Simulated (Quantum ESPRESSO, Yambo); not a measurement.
An input for Quantum ESPRESSO 7.5 (SnS2 (P-3m1)):

```
&control
  calculation = 'nscf'
  prefix = 'x'
  outdir = 'o'
  pseudo_dir = 'pseudo'
/
&system
  ibrav = 0
  nat = 3
  ntyp = 2
  ecutwfc = 84.0
  nbnd = 117
  force_symmorphic = .true.
/
&electrons
  conv_thr = 1e-9
  electron_maxstep = 80
  diago_full_acc = .true.
  diago_thr_init = 5e-6
/
ATOMIC_SPECIES
  Sn 118.71 Sn.upf
  S 32.06 S.upf
CELL_PARAMETERS angstrom
  3.6455998776 0.0000000284 0.0000000000
  -1.8227999634 3.1571820918 0.0000000000
  0.0000000000 0.0000000000 5.8934000000
ATOMIC_POSITIONS crystal
  Sn 0.0000000000 0.0000000000 0.0000000000
  S 0.3333333333 0.6666666667 0.2527495579
  S 0.6666666667 0.3333333333 0.7472504421
K_POINTS automatic
  6 6 4 0 0 0
```

```sh
OMP_NUM_THREADS=1 mpirun -n 4 pw.x -nk 4 -in pw.in > pw.out
```

**Question.** How long will it take on 4 MPI ranks of Arm Neoverse V1, shared host, and how much memory?

It took 37 s; on shared hardware allow 19 s to 74 s. Peak host memory was 0.46 GiB.

[Paths, hosts, dates, memory and timing lines, banners, echoed tables and standing remarks are left out of the program output.]

[Logs are printed without paths, hosts, clocks, repeated set-up lines and the standing remarks that a program may print on its own settings, such as how far it seeks lower states.]

[Runs of the session that timed out or met a known fault of the program may be left out.]

[Hosts, paths, dates, database ids (printed as entryN), source tags and the programs' standing remarks are cut or masked in the printed files.]
